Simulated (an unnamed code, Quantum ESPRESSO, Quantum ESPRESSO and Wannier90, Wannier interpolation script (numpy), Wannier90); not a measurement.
## Spin Hall response of PtAu

How well does PtAu turn a charge current into a spin current?

Calculated with Quantum ESPRESSO and Wannier90; PBE, plane waves, spinors with spin–orbit coupling; Wannier interpolation.

## (1) Starting point

Symmetry: P-6m2, No. 187, hexagonal system. Conventional cell: a = 2.799 Å, b = 2.799 Å, c = 4.837 Å, α = 90.00°, β = 90.00°, γ = 120.00°. Nearest to Pt lie 6 Pt at 2.80 Å and 6 Au at 2.91 Å. Nearest to Au lie 6 Au at 2.80 Å and 6 Pt at 2.91 Å. Farther neighbours are not listed.

Structure file:

```cif
data_structure
_symmetry_space_group_name_H-M 'P 1'
_symmetry_Int_Tables_number 1
_cell_length_a 2.7991
_cell_length_b 2.7991
_cell_length_c 4.8373
_cell_angle_alpha 90.000
_cell_angle_beta 90.000
_cell_angle_gamma 120.000
_cell_volume 32.82
loop_
_atom_site_label
_atom_site_type_symbol
_atom_site_fract_x
_atom_site_fract_y
_atom_site_fract_z
_atom_site_occupancy
Pt1 Pt 0.66667 0.33333 0.00000 1
Au2 Au 0.00000 0.00000 0.50000 1
```

The cell is taken from the Materials Project. The cell comes from a database of computed structures and need not be a phase that has been made.

## (2) Self-consistent run

Without spin–orbit coupling the spin Hall conductivity of a non-magnetic crystal vanishes, so the run uses two-component states. It also sets the energy scale for the windows of the Wannier step.

Contents of scf.in:

```
&control
  calculation = 'scf', prefix = 'w', outdir = './tmp', pseudo_dir = './pseudo'
/
&system
  ibrav = 0, nat = 2, ntyp = 2
  ecutwfc = 71
  occupations = 'smearing', smearing = 'mp', degauss = 0.009996
  nbnd = 55
  noncolin = .true., lspinorb = .true.
/
&electrons
  conv_thr = 1e-09, mixing_beta = 0.4, mixing_mode = 'plain', electron_maxstep = 100
/
CELL_PARAMETERS angstrom
 2.79913562 0.00000000 0.00000000
 -1.39956781 2.42412256 0.00000000
 0.00000000 0.00000000 4.83734269
ATOMIC_SPECIES
 Pt 1.0 Pt.upf
 Au 1.0 Au.upf
ATOMIC_POSITIONS crystal
 Pt 0.66666667 0.33333333 0.00000000
 Au 0.00000000 0.00000000 0.50000000
K_POINTS automatic
 6 6 4 0 0 0
```

Command:

```
$ OMP_NUM_THREADS=1 mpirun -n 2 pw.x -nk 2 -in scf.in > scf.out
```

Output:

```text
[excerpt: banner, timings and solver notes left out]
Program PWSCF v.7.5 starts
     bravais-lattice index     =            0
     lattice parameter (alat)  =       5.2896  a.u.
     unit-cell volume          =     221.5042 (a.u.)^3
     number of atoms/cell      =            2
     number of atomic types    =            2
     number of electrons       =        37.00
     number of Kohn-Sham states=           55
     kinetic-energy cutoff     =      71.0000  Ry
     charge density cutoff     =     284.0000  Ry
     scf convergence threshold =      1.0E-09
     mixing beta               =       0.4000
     number of iterations used =            8  plain     mixing
     Exchange-correlation= PBE
                           (   1   4   3   4   0   0   0)
     Non magnetic calculation with spin-orbit
     celldm(1)=   5.289600  celldm(2)=   0.000000  celldm(3)=   0.000000
     celldm(4)=   0.000000  celldm(5)=   0.000000  celldm(6)=   0.000000
     crystal axes: (cart. coord. in units of alat)
               a(1) = (   1.000000   0.000000   0.000000 )
               a(2) = (  -0.500000   0.866025   0.000000 )
               a(3) = (   0.000000   0.000000   1.728156 )
     reciprocal axes: (cart. coord. in units 2 pi/alat)
               b(1) = (  1.000000  0.577350 -0.000000 )
               b(2) = (  0.000000  1.154701  0.000000 )
               b(3) = (  0.000000 -0.000000  0.578652 )
     PseudoPot. # 1 for Pt read from file:
     ./pseudo/Pt.upf
     Pseudo is Norm-conserving + core correction, Zval = 18.0
     Generated using ONCVPSP code by D. R. Hamann
     PseudoPot. # 2 for Au read from file:
     ./pseudo/Au.upf
     Pseudo is Norm-conserving + core correction, Zval = 19.0
     Generated using ONCVPSP code by D. R. Hamann
     atomic species   valence    mass     pseudopotential
     Pt               18.00     1.00000     Pt( 1.00)
     Au               19.00     1.00000     Au( 1.00)
     12 Sym. Ops. (no inversion) found
   Cartesian axes
     site n.     atom                  positions (alat units)
         1        Pt     tau(   1) = (   0.5000000   0.2886751   0.0000000  )
         2        Au     tau(   2) = (   0.0000000   0.0000000   0.8640779  )
     number of k points=    21  Methfessel-Paxton smearing, width (Ry)=  0.0100
                       cart. coord. in units 2pi/alat
        k(    1) = (   0.0000000   0.0000000   0.0000000), wk =   0.0069444
        k(    2) = (   0.0000000   0.0000000   0.1446629), wk =   0.0138889
[... cut ...]
   -31.2029 -31.2020 -31.1109 -31.1107 -27.1421 -27.1403 -26.9198 -26.9192
    15.2990  15.4014  15.8594  15.8976  15.9423  16.1584  16.2189  16.6161
    16.6638  17.0278  17.4850  17.7046  18.5932  18.6156  19.4227  19.6732
    19.9448  20.0106  20.1595  20.4027  24.5941  24.6567  25.1521  25.2538
    26.1359  26.3743  31.2834  31.5139  31.6068  31.6775  32.4237  32.9204
    33.2290  33.2730  33.4895  33.6464  35.5000  35.5116  43.8892
          k = 0.3333 0.5774 0.1447 (  2247 PWs)   bands (ev):
   -83.9336 -83.9336 -76.6350 -76.6350 -47.6377 -47.6375 -41.9506 -41.9504
   -31.2034 -31.2019 -31.1112 -31.1107 -27.1410 -27.1401 -26.9191 -26.9179
    15.4946  15.5138  15.5203  15.8912  16.0284  16.0857  16.1858  16.6584
    16.8047  16.8146  17.5507  17.7827  18.3985  18.4358  19.3256  19.4352
    19.8660  19.9236  20.4819  20.5452  25.2007  25.2011  25.4905  25.6157
    27.0222  27.2640  28.9947  29.3796  29.4141  29.7725  30.9680  31.1037
    35.7230  35.8418  36.1105  36.2631  37.0105  37.0327  42.6544
          k = 0.3333 0.5774-0.2893 (  2238 PWs)   bands (ev):
   -83.9336 -83.9336 -76.6350 -76.6350 -47.6377 -47.6375 -41.9506 -41.9503
   -31.2037 -31.2020 -31.1116 -31.1105 -27.1401 -27.1397 -26.9189 -26.9172
    15.3002  15.5925  15.6880  15.9073  15.9138  16.2063  16.2647  16.5746
    16.7233  16.9965  17.4385  18.0123  18.1028  18.2590  18.9309  18.9815
    19.8863  20.1282  20.6902  20.8797  26.3415  26.5486  26.6988  26.7386
    27.1364  27.2505  27.2513  27.3563  28.5057  28.9628  29.2207  29.6595
    37.6851  37.8448  38.0965  38.1094  39.6092  39.6902  39.8819
     the Fermi energy is    21.0422 ev
!    total energy              =    -557.03415893 Ry
     estimated scf accuracy    <          7.4E-10 Ry
     smearing contrib. (-TS)   =      -0.00004156 Ry
     internal energy E=F+TS    =    -557.03411737 Ry
     The total energy is F=E-TS. E is the sum of the following terms:
     one-electron contribution =    -138.83842278 Ry
     hartree contribution      =      91.77339183 Ry
     xc contribution           =     -98.38929473 Ry
     ewald contribution        =    -411.57979169 Ry
     convergence has been achieved in   9 iterations
     XML data file, charge density, pseudopotentials, collected wavefunctions
     Called by init_run:
     Called by electrons:
     Called by c_bands:
     Called by *egterg:
     Called by h_psi:
                                        0.00s GPU  (     366 calls)
     General routines
     Parallel routines
=------------------------------------------------------------------------------=
   JOB DONE.
=------------------------------------------------------------------------------=
=------------------------------------------------------------------------------=
   JOB DONE.
=------------------------------------------------------------------------------=
```

Run time: 37 s. Hardware: 2 MPI ranks of Arm Neoverse V2, shared host.

This step gave:

* Fermi energy: 21.04 eV

The run, held to time reversal, converged; its Fermi energy lies at 21.04 eV on this program's zero.

## (3) States along a path

A path that lies mostly off the mesh serves as the test of the interpolation.

Contents of bands.in:

```
&control
  calculation = 'bands', prefix = 'w', outdir = './tmp', pseudo_dir = './pseudo', verbosity = 'low'
/
&system
  ibrav = 0, nat = 2, ntyp = 2
  ecutwfc = 71
  occupations = 'smearing', smearing = 'mp', degauss = 0.009996
  nbnd = 55
  noncolin = .true., lspinorb = .true.
/
&electrons
  conv_thr = 1e-09, mixing_beta = 0.4, mixing_mode = 'plain', electron_maxstep = 100, diago_full_acc = .true.
/
CELL_PARAMETERS angstrom
 2.79913562 0.00000000 0.00000000
 -1.39956781 2.42412256 0.00000000
 0.00000000 0.00000000 4.83734269
ATOMIC_SPECIES
 Pt 1.0 Pt.upf
 Au 1.0 Au.upf
ATOMIC_POSITIONS crystal
 Pt 0.66666667 0.33333333 0.00000000
 Au 0.00000000 0.00000000 0.50000000
K_POINTS crystal_b
6
 0.00000000 0.00000000 0.00000000 10
 0.50000000 -0.00000000 0.00000000 10
 0.33333333 0.33333333 0.00000000 10
 0.00000000 0.00000000 0.00000000 10
 0.00000000 0.00000000 0.50000000 10
 0.50000000 -0.00000000 0.50000000 10
```

Command:

```
$ OMP_NUM_THREADS=1 mpirun -n 2 pw.x -nk 2 -in bands.in > bands.out
```

Output:

```text
[excerpt: banner, timings and solver notes left out]
[banner, memory and clock lines left out]
     bravais-lattice index     =            0
     lattice parameter (alat)  =       5.2896  a.u.
     unit-cell volume          =     221.5042 (a.u.)^3
     number of atoms/cell      =            2
     number of atomic types    =            2
     number of electrons       =        37.00
     number of Kohn-Sham states=           55
     kinetic-energy cutoff     =      71.0000  Ry
     charge density cutoff     =     284.0000  Ry
     Exchange-correlation= PBE
[...]
-83.9355 -83.9355 -76.6371 -76.6371 -47.6326 -47.6326 -41.9424 -41.9424
   -31.2197 -31.2197 -31.0639 -31.0639 -27.1419 -27.1419 -26.8743 -26.8743
    14.2705  14.2705  14.5963  14.5963  15.5744  15.5744  15.9781  15.9781
    18.0297  18.0297  19.3220  19.3220  19.4915  19.4915  19.9246  19.9246
    20.4456  20.4456  21.7006  21.7006  22.1404  22.1404  22.6366  22.6366
    26.2590  26.2590  27.2159  27.2159  34.4560  34.4560  34.6449  34.6449
    36.0865  36.0865  36.4455  36.4455  39.2989  39.2989  39.5005
     XML data file, pseudopotentials, collected wavefunctions
                                        0.00s GPU  (    1261 calls)
                                        0.00s GPU  (    1261 calls)
```

Run time: 68 s. Hardware: 2 MPI ranks.

## (4) States on the Wannier mesh

This interface needs every point of a uniform mesh, without symmetry, and many empty states for the outer window.

Contents of nscf.in:

```
&control
  calculation = 'nscf', prefix = 'w', outdir = './tmp', pseudo_dir = './pseudo', verbosity = 'low'
/
&system
  ibrav = 0, nat = 2, ntyp = 2
  ecutwfc = 71
  occupations = 'smearing', smearing = 'mp', degauss = 0.009996
  nbnd = 90
  noncolin = .true., lspinorb = .true.
  nosym = .true., noinv = .true.
/
&electrons
  conv_thr = 1e-09, mixing_beta = 0.4, mixing_mode = 'plain', electron_maxstep = 100, diago_full_acc = .true.
/
CELL_PARAMETERS angstrom
 2.79913562 0.00000000 0.00000000
 -1.39956781 2.42412256 0.00000000
 0.00000000 0.00000000 4.83734269
ATOMIC_SPECIES
 Pt 1.0 Pt.upf
 Au 1.0 Au.upf
ATOMIC_POSITIONS crystal
 Pt 0.66666667 0.33333333 0.00000000
 Au 0.00000000 0.00000000 0.50000000
K_POINTS crystal
108
 0.0000000000 0.0000000000 0.0000000000 0.00925926
 0.0000000000 0.0000000000 0.3333333333 0.00925926
 0.0000000000 0.0000000000 0.6666666667 0.00925926
 ... (the rest of the uniform mesh)
```

Command:

```
$ OMP_NUM_THREADS=1 mpirun -n 2 pw.x -nk 2 -in nscf.in > nscf.out
```

Output:

```text
[excerpt: banner, timings and solver notes left out]
[banner, memory and clock lines left out]
     bravais-lattice index     =            0
     lattice parameter (alat)  =       5.2896  a.u.
     unit-cell volume          =     221.5042 (a.u.)^3
     number of atoms/cell      =            2
     number of atomic types    =            2
     number of electrons       =        37.00
     number of Kohn-Sham states=           90
     kinetic-energy cutoff     =      71.0000  Ry
     charge density cutoff     =     284.0000  Ry
[...]
Dense  grid:    17851 G-vectors     FFT dimensions: (  30,  30,  50)
     The potential is recalculated from file :
     ./tmp/w.save/charge-density
     Starting wfcs are   40 randomized atomic wfcs +   50 random wfcs
     Band Structure Calculation
     End of band structure calculation
     Number of k-points >= 100: set verbosity='high' to print the bands.
     the Fermi energy is    21.1824 ev
     (compare with:    21.0422 eV, computed in scf)
     XML data file, pseudopotentials, collected wavefunctions
                                        0.00s GPU  (    2272 calls)
                                        0.00s GPU  (    2272 calls)
```

It took 5.3 min on 2 MPI ranks.

## (5) The interface to Wannier90

Overlaps between neighbouring points give spreads and the position operator; the spin matrices serve the spin current.

Contents of pw2wan.in:

```
&inputpp
  outdir = './tmp', prefix = 'w', seedname = 'w'
  write_mmn = .true., write_amn = .true., write_spn = .true., spn_formatted = .true.
/
```

Command:

```
$ OMP_NUM_THREADS=1 mpirun -n 2 pw2wannier90.x -in pw2wan.in > pw2wannier90.out
```

Output:

```text
[excerpt: banner, timings and solver notes left out]
[banner, memory and clock lines left out]
     Reading nscf_save data
     ./tmp/w.save/
     IMPORTANT: XC functional enforced from input :
     Exchange-correlation= PBE
                           (   1   4   3   4   0   0   0)
     Any further DFT definition will be discarded
     Please, verify this is what you really want
     Reading collected, re-writing distributed wavefunctions
      Spin CASE ( non-collinear )
  Wannier mode is: standalone
  -----------------
  *** Reading nnkp
  -----------------
[...]
0.500005    0.288672    0.000000  1  1  1    1.000000
[... cut ...]
  *** Compute  A projections
  Number of local k points =      108
  AMN calculated
  ---------------
  *** Compute  M
  ---------------
  Number of local k points =      108
  MMN calculated
  ------------------
  *** Compute  Spin
  ------------------
  Number of local k points =      108
  SPIN calculated
  *** Orbital terms are not computed
  *** SHC terms are not computed
  ----------------
  *** Write bands
  ----------------
  *** Plot info is not printed
  *** Parity info is not printed
  ------------
  *** Stop pp
  ------------
     Internal routines:
     Internal routines:
```

The job ended after 60 s (2 MPI ranks).

## (6) Wannier90

Wannier90 first disentangles the subspace, then fixes the gauge.

Contents of w.win:

```
num_wann = 36
num_bands = 74
exclude_bands = 1-16
dis_win_max = 61.47
dis_froz_max = 24.04
dis_num_iter = 200
dis_conv_tol = 1e-7
dis_mix_ratio = 0.8
num_iter = 200
conv_tol = 1e-6
conv_window = 4
num_print_cycles = 50
guiding_centres = true
spinors = true
spn_formatted = true
write_u_matrices = true
begin projections
f=0.666667,0.333333,0.000000:s;p;d
f=0.000000,0.000000,0.500000:s;p;d
end projections
begin unit_cell_cart
ang
 2.79913562 0.00000000 0.00000000
 -1.39956781 2.42412256 0.00000000
 0.00000000 0.00000000 4.83734269
end unit_cell_cart
begin atoms_frac
Pt 0.66666667 0.33333333 0.00000000
Au 0.00000000 0.00000000 0.50000000
end atoms_frac
mp_grid = 6 6 3
begin kpoints
 0.0000000000 0.0000000000 0.0000000000
 0.0000000000 0.0000000000 0.3333333333
 0.0000000000 0.0000000000 0.6666666667
 ... (the rest of the uniform mesh)
end kpoints
```

Command:

```
$ OMP_NUM_THREADS=1 mpirun -n 2 wannier90.x w > wannier90.out
```

Output:

```text
[excerpt: banners, tables of k-points and intermediate centres left out]
                                    SYSTEM
                                    ------
                              Lattice Vectors (Ang)
                    a_1     2.799136   0.000000   0.000000
                    a_2    -1.399568   2.424123   0.000000
                    a_3     0.000000   0.000000   4.837343
                   Unit Cell Volume:      32.82354  (Ang^3)
                        Reciprocal-Space Vectors (Ang^-1)
                    b_1     2.244688   1.295971  -0.000000
                    b_2     0.000000   2.591942   0.000000
                    b_3     0.000000  -0.000000   1.298892
 *----------------------------------------------------------------------------*
 |   Site       Fractional Coordinate          Cartesian Coordinate (Ang)     |
 +----------------------------------------------------------------------------+
 | pt   1   0.66667   0.33333   0.00000   |    1.39957   0.80804   0.00000    |
 | au   1   0.00000   0.00000   0.50000   |    0.00000   0.00000   2.41867    |
 *----------------------------------------------------------------------------*
                                ------------
                                K-POINT GRID
                                ------------
             Grid size =  6 x  6 x  3      Total points =  108
 *---------------------------------- MAIN ------------------------------------*
 |  Number of Wannier Functions               :                36             |
 |  Number of Objective Wannier Functions     :                36             |
 |  Number of input Bloch states              :                74             |
[... cut ...]
  WF centre and spread    4  (  1.349114,  1.205777,  0.542800 )     1.07369996
  WF centre and spread    5  (  2.063103,  1.018826, -0.198131 )     1.12896595
  WF centre and spread    6  (  2.062849,  1.018799, -0.199501 )     1.12872846
  WF centre and spread    7  (  1.434808,  0.218311, -0.374984 )     1.07135458
  WF centre and spread    8  (  1.434313,  0.218530, -0.375886 )     1.07139520
  WF centre and spread    9  (  1.373858,  0.836111, -0.333496 )     0.94877105
  WF centre and spread   10  (  1.373602,  0.835886, -0.331355 )     0.94780258
  WF centre and spread   11  (  1.466773,  0.833970,  0.149985 )     0.90039624
  WF centre and spread   12  (  1.468663,  0.834285,  0.150731 )     0.90093846
  WF centre and spread   13  (  1.437177,  0.325458,  0.512404 )     1.06707696
  WF centre and spread   14  (  1.437141,  0.325085,  0.512291 )     1.06718567
  WF centre and spread   15  (  0.751549,  0.790984, -0.060958 )     1.11632296
  WF centre and spread   16  (  0.751885,  0.790912, -0.060673 )     1.11616965
  WF centre and spread   17  (  1.455478,  0.735373,  0.000131 )     0.82520515
  WF centre and spread   18  (  1.455629,  0.735369,  0.000099 )     0.82522690
  WF centre and spread   19  ( -0.143845, -0.495342,  2.626372 )     0.99441549
  WF centre and spread   20  ( -0.143198, -0.495867,  2.626983 )     0.99472123
  WF centre and spread   21  ( -0.042831, -0.375412,  1.911534 )     1.02480763
  WF centre and spread   22  ( -0.042943, -0.375561,  1.911386 )     1.02498801
  WF centre and spread   23  (  0.656031, -0.218909,  2.566205 )     1.08087821
  WF centre and spread   24  (  0.656381, -0.217451,  2.566274 )     1.08100198
  WF centre and spread   25  (  0.029191,  0.582051,  2.747473 )     1.02352903
  WF centre and spread   26  (  0.029747,  0.581812,  2.748134 )     1.02362022
  WF centre and spread   27  ( -0.022792, -0.029134,  2.793688 )     0.91804724
  WF centre and spread   28  ( -0.022961, -0.029073,  2.792406 )     0.91740890
  WF centre and spread   29  (  0.041621, -0.019783,  2.325302 )     0.79683186
  WF centre and spread   30  (  0.041879, -0.019789,  2.325116 )     0.79694165
  WF centre and spread   31  (  0.047216,  0.448568,  1.929949 )     1.02106911
  WF centre and spread   32  (  0.047541,  0.448841,  1.930024 )     1.02125537
  WF centre and spread   33  ( -0.639309,  0.030019,  2.444508 )     1.06314861
  WF centre and spread   34  ( -0.639567,  0.029928,  2.444713 )     1.06335529
  WF centre and spread   35  (  0.073685,  0.076981,  2.417678 )     0.77904833
  WF centre and spread   36  (  0.072102,  0.076208,  2.417650 )     0.77831395
  Sum of centres and spreads ( 25.187478, 14.544635, 43.539003 )    35.76009818
         Spreads (Ang^2)       Omega I      =    27.996079437
        ================       Omega D      =     0.011720125
                               Omega OD     =     7.752298656
    Final Spread (Ang^2)       Omega Total  =    35.760098219
 Writing checkpoint file w.chk... done
 *---------------------------------------------------------------------------*
 |                               PLOTTING                                    |
 *---------------------------------------------------------------------------*
 *===========================================================================*
 *===========================================================================*
 All done: wannier90 exiting
```

Read from the output:

```yaml
gauge_invariant_spread: 28.00 Å²
diagonal_spread: 0.01172 Å²
off_diagonal_spread: 7.752 Å²
total_spread: 35.76 Å²
```

(Part 1 of 3 ends here.)

[Logs and program files are shortened in this print: banners, set-up blocks, solver, clock and traceback lines can be left out without a mark of their own.]

[Logs are printed without paths, hosts, clocks, repeated set-up lines and the standing remarks that a program may print on its own settings, such as how far it seeks lower states.]

[Hosts, paths, dates, database ids (printed as entryN), source tags and the programs' standing remarks are cut or masked in the printed files.]

[Where a cell is said to come from a database of computed structures, the database is the Materials Project.]

[Lattice constants of own cells that a recipe calls measured were typed without a cited source.]
